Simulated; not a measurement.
# The complex V_B-V_O in GaBO3 (R-3c) at charge 0, part 2 of 2

How does the lattice of GaBO3 (R-3c) respond to V_B-V_O at charge 0, and which states lie at the filling edge? The model is a cell of 80 host atoms with 1 B and 1 O taken out.

Plane-wave PAW DFT, PBEsol; relaxation and single points of a defect supercell.

So far: Starting point; Relaxation, PBEsol.

## Step 3: Single point

Level of this step: plane-wave PAW DFT, PBEsol; single point of a neutral defect supercell on the structure relaxed with PBEsol.

Defect states can disperse in a cell of this size, so the energy is taken again at a 2×2×2 shifted mesh, on the relaxed structure. This run also reports how far each state near the gap is spread, and the spin density at the nuclei.

The sampling is now a 2×2×2 shifted mesh.

q0_M1.point/input.yaml reads:

```yaml
crystal:
  checkpoint: "../q0_M1.relax.run"
  host: checkpoint
basis:
  ecutwfc: 420
  xc_grid: 2
hamiltonian:
  xc: pbesol
kpoints:
  mp_grid: { grid: [2, 2, 2], shift: [0.5, 0.5, 0.5] }
magnetization:
  spin_polarized: true
  initial_magnetization: 1
  spin_locking: { lock_magnetization: hard }
scf:
  occupations: { method: fermi_dirac, width: 0.01 }
  max_iter: 60
output:
  forces: true
  eigenvalues: true
  charged_corrections:
    epsilon: [3.9, 3.9, 3.48]
    static_epsilon: [10.39, 10.39, 11.08]
    defect_position: [0.625, 0.549731, 0.200269]
  eigenstates: { localisation: true }
  populations: true
  efg: {}
checkpoint:
  read: "../q0_M1.relax.run"
  write: "../q0_M1.point.run"
  compress: false
  write_wavefunctions: false
  write_every: 100000
```

Started as:

```sh
> dft run input.yaml --threads 4 --pin off --max-ram 14131MiB --backend cpu --events-out ev --progress --plain --runs-dir out
```

Numbers of over 12 decimals in the logs are rounded to 6 here.

Log:

```text
[...]
crystal.checkpoint: the structure is that of <dir>, a `relax` run, at its step 6: its result, under pbesol at a charge of 0 e; 78 atoms read, 0 with a starting moment; crystal.structure_sha256 for this input is
[...]
Crystal: 78 atoms, lattice volume = 688.139 Å³
Basis set: ecut = 420 eV, 13447 PW (Γ), exchange–correlation on 150×150×150 points (8 copies of the dense FFT grid, shifted against one another)
Bands: 346, of which v1, the nominal top of the filled ones, is band 268 counted from 1 (267 counted from 0)
Symmetry: 1 space group operations
[...]
k-points: 4 of 8 (time reversal used)
[...]
Stability of the state it starts from, as read at its close in the collinear treatment: not read negative (Ritz values of 1 − χ₀K, real part plus size of imaginary part, from 1.0 to 1.2, by its mixing steps under no symmetry); [...]
Starting moments: Σ|m| = 1 μB on 78 of 78 sites; this step starts from the density that it was given
[...]
iter 1 solved again at ethr=1.44e-6 eV; its pass at ethr=3.10e-3 eV (dr2=7.72e-3 eV) is discarded
[...]
SCF iter   9: F=-88586.934447 eV  HF=-88586.934447 eV  |F-HF|=1.67e-8  |Δ(HF+E_count)|=   1.37e-7  Δρ=1.19e-6 (↑1.19e-6 ↓1.09e-6)  dr2=2.91e-8  dr2_m=1.67e-10  M=1.000 μB ∫|m|=1.100 μB  ethr=1.39e-11  ⟨swp⟩=4.8  Hψ=8192  notcnv=0
SCF 1 converged in 9 iterations: F = -88586.934447 eV  dr2 = 2.91e-8
[...]
SCF converged after 9 iterations
[...]
Magnetization: 1.0000 μB (268.0000 up, 267.0000 down)
Absolute magnetization: 1.1011 μB (∫|ρ↑−ρ↓|, with the PAW one-centre terms)
[...]
Per-site moments (μB) at R_I (Å): [(0.000188605, 0.813526), (-4.0369963621989995e-5, 0.807053), (-0.000253649, 0.567552), [... 75 left out ...]
Free energy (F): -88586.934447 eV
[...]
Internal energy: -88586.934447 eV  (E = F + TS)
E sigma→0 (E₀):  -88586.934447 eV
Fermi energy:    8.351123 (↑ 9.466645, ↓ 8.351123) eV
[...]
--- Forces (eV/Å), atoms counted from 1 ---
  atom   1  Ga    -0.00691860    -0.00009935     0.00133310
  atom   2  Ga    -0.00875204     0.00037410     0.00255773
  [... 18 atoms left out ...]
  atom  21  Ga    -0.00981865    -0.01986175     0.01482472
  atom  22  Ga     0.02301905     0.00041954    -0.01075826
  [... 2 atoms left out ...]
  atom  25  O      0.01495567     0.04073079     0.02089923
  [... 2 atoms left out ...]
  atom  28  O      0.01617065    -0.02865723    -0.01013873
  [... 12 atoms left out ...]
  atom  41  Ga    -0.01972654     0.00672689     0.03175733
  [... 6 atoms left out ...]
  atom  48  O      0.01004324     0.04712236    -0.00403321
  [... 17 atoms left out ...]
  atom  66  O      0.01914322    -0.02740337     0.00922092
  [... 1 atom left out ...]
  atom  68  O     -0.04586176     0.01411683     0.00645128
  [... 1 atom left out ...]
  atom  70  Ga     0.00472033     0.01769071    -0.03081721
  [... 4 atoms left out ...]
  atom  75  O     -0.04213538     0.00546603    -0.02169373
  [... 3 atoms left out ...]
  max |Σ_I F_I| component: 2.43e-5 eV/Å
--- PAW observables at the nuclei: V_zz in 10²¹ V/m², potentials from the cell's mean, atoms counted from 1 ---
  [... 40 lines on atoms farther from the defect left out ...]
  atom  21  Ga V_zz =    -3.815223   η = 0.0469   by run symmetry: allowed
            electrostatic potential = -4132.173215 V   contact ρ = 187009.886806 e/Å³   contact ρ_s (e/Å³): all electrons -0.155714, valence -0.151239
  atom  22  Ga V_zz =    -3.819802   η = 0.0489   by run symmetry: allowed
[...]
atom  25  O  V_zz =   -12.825482   η = 0.4517   by run symmetry: allowed
[...]
atom  28  O  V_zz =    -8.739416   η = 0.1527   by run symmetry: allowed
[...]
atom  41  Ga V_zz =    +5.487116   η = 0.2664   by run symmetry: allowed
[...]
atom  48  O  V_zz =    -9.659885   η = 0.2052   by run symmetry: allowed
[...]
atom  66  O  V_zz =    -8.741796   η = 0.1525   by run symmetry: allowed
[...]
atom  68  O  V_zz =    -9.660200   η = 0.2052   by run symmetry: allowed
[...]
atom  70  Ga V_zz =    +5.496247   η = 0.2636   by run symmetry: allowed
[...]
atom  75  O  V_zz =   -12.829375   η = 0.4501   by run symmetry: allowed
[...]
--- Band table (eV; the first three rows and the last of 8) ---
[...]
[... further k-points left out ...]
--- Löwdin populations: 78 sites ---
  site symbol       q [e]    m [muB]
     0     Ga     11.9713     0.0001
     1     Ga     11.9705    -0.0002
  [... 18 atoms left out ...]
    20     Ga     11.9865    -0.0042
    21     Ga     11.9865    -0.0041
  [... 2 atoms left out ...]
    24      O      6.5202     0.4607
  [... 2 atoms left out ...]
    27      O      6.4805    -0.0006
  [... 12 atoms left out ...]
    40     Ga     11.9332    -0.0011
  [... 6 atoms left out ...]
    47      O      6.4743     0.0007
  [... 17 atoms left out ...]
    65      O      6.4805    -0.0006
  [... 1 atom left out ...]
    67      O      6.4743     0.0007
  [... 1 atom left out ...]
    69     Ga     11.9331    -0.0011
  [... 4 atoms left out ...]
    74      O      6.5204     0.4601
  [... 3 atoms left out ...]
  spilling = 0.004463 (of n_electrons = 535.000000)
```

Run time: 3.6 min. Hardware: 4 threads of Arm Neoverse V1, shared host; peak memory 4.9 GiB; 14 min of CPU time.

In the SCF lines HF is the Harris–Foulkes energy and dr2 the Hartree energy of the density residual, in eV; the loop may stop once dr2 is under the threshold and the program's other checks hold. Hψ counts applications of the Hamiltonian.

Under PBEsol at a 2×2×2 shifted mesh the largest force component on this structure is 0.05 eV/Å.

States next to the filling edge at the first k-point, on the run's own zero (eigenstates.tsv). The participation number counts the atoms that a state is spread over, of 78; bands count from 0.

```
spin  band  energy (eV)  occupation  participation  largest share on  share
down   261        7.198        1.00           31.6                O8   0.07
down   262        7.209        1.00           28.5               O74   0.10
down   263        7.240        1.00           35.5               O63   0.05
down   264        7.345        1.00           12.8               O25   0.16
down   265        7.954        1.00            3.8               O25   0.36
down   266        7.969        1.00            3.7               O75   0.37
down   267        8.823        0.00            3.1               O25   0.40
down   268       11.181        0.00           29.2              Ga70   0.11
down   269       11.922        0.00           52.2              Ga41   0.05
down   270       12.598        0.00           22.7              Ga70   0.13
down   271       12.768        0.00           30.0              Ga41   0.10
  up   262        7.196        1.00           34.6               O74   0.06
  up   263        7.213        1.00           28.3               O18   0.07
  up   264        7.250        1.00           23.0               O29   0.10
  up   265        7.644        1.00            4.3               O25   0.34
  up   266        7.666        1.00            4.5               O25   0.33
  up   267        7.710        1.00            4.3               O75   0.34
  up   268       11.173        0.00           29.6              Ga70   0.11
  up   269       11.918        0.00           52.2              Ga41   0.05
  up   270       12.587        0.00           23.7              Ga70   0.12
  up   271       12.755        0.00           28.4              Ga41   0.11
  up   272       13.115        0.00           39.9              Ga50   0.07
```

Under PBEsol at the first k-point of a 2×2×2 shifted mesh, the highest filled state is spin down, spread over 4 of 78 atoms, and the lowest empty one, 0.85 eV above it, is spin down, spread over 3 of 78 atoms.

Valence electrons by atom (Löwdin), nearest atoms first, with the excess over far atoms of the same element, which can also hold differences between inequivalent host sites (the log counts sites from 0):

```
atom  distance from the centre (Å)  electrons  excess
 O75                          1.87      6.520   0.033
 O25                          1.87      6.520   0.033
 O66                          2.61      6.480  -0.007
Ga41                          2.62     11.933  -0.039
Ga70                          2.62     11.933  -0.039
 O28                          2.62      6.480  -0.007
 O68                          2.79      6.474  -0.013
 O48                          2.79      6.474  -0.013
```

The largest moments in the atoms' spheres: O25 0.38, O75 0.38, O16 0.02, O26 0.02, O27 0.00, O45 0.00 μB.

Contact couplings A = (2/3) μ0 ge μB gN μN ρs / (2S h), for each element's most abundant magnetic isotope:

```
atom  isotope  distance from the centre (Å)  contact spin density (e/Å³)  A (MHz)
 O75      17O                          1.87                        0.730    -65.6
 O25      17O                          1.87                        0.729    -65.5
Ga42     69Ga                          3.41                       -0.410    -65.4
Ga69     69Ga                          3.41                       -0.409    -65.3
Ga21     69Ga                          2.87                       -0.156    -24.8
Ga22     69Ga                          2.86                       -0.155    -24.6
 O26      17O                          4.30                       0.0676     -6.1
 O16      17O                          4.29                       0.0675     -6.1
 O74      17O                          3.99                      -0.0436      3.9
Ga32     69Ga                          5.56                       0.0168      2.7
```

From the caveats of place-levels on the PBEsol run of this state at a 2×2×2 shifted mesh, each cut to its opening words:

- charge 0 (1 μB): its displacements don't fall off away from the defect: farther atoms stand 0.053 Å off the host's places

## Step 4: Results

```
charge                                                                 : 0
total moment                                                           : 1.00 μB, locked in the input
energy gained in the first finished relaxation of this state as set up : 3.39 eV, from the randomly displaced start
largest displacement from the ideal sites                              : 0.25 Å
atoms nearest to the centre                                            : O 1.87, O 1.87, O 2.61, Ga 2.62, Ga 2.62, O 2.62 Å
highest filled state at the first k-point                              : spin down, spread over 4 of 78 atoms
lowest empty state at the first k-point                                : 0.85 eV above it, spin down, spread over 3 of 78 atoms
largest moment in an atom's sphere                                     : 0.38 μB on O25; 1 other comes within a tenth of that
largest contact hyperfine coupling                                     : -66 MHz (17O, O75)
```

In words: At charge 0 the cell relaxes by 3.39 eV from its start (a figure that depends in part on that start) in its first finished relaxation; after the last one (PBEsol) atoms stand up to 0.25 Å from the ideal sites; at the first k-point the highest filled state is spread over 4 of 78 atoms and the lowest empty one lies 0.85 eV above it. place-levels (PBEsol) holds charge 0 at 1 μB, and puts (+1/0) at 1.29 eV and (0/−1) at 1.81 eV above the valence top, with a gap of 4.17 eV. The energy fell by 3.386 eV from the randomly displaced start; against the sites as typed, Ga41 ends farthest off, by 0.25 Å, once the mean shift is taken out. Limits: PBEsol makes the gap too small and tends to spread out bound carriers.

[Logs are printed without paths, hosts, clocks, repeated set-up lines and the standing remarks that a program may print on its own settings, such as how far it seeks lower states.]

[Hosts, paths, dates, database ids (printed as entryN), source tags and the programs' standing remarks are cut or masked in the printed files.]

[A defect's name tells the site on which it was built; relaxed atoms can leave that site.]

[For some hosts the program warned that the k-mesh of the response run may be too coarse for force constants and the static dielectric constant; such warnings are not shown here.]
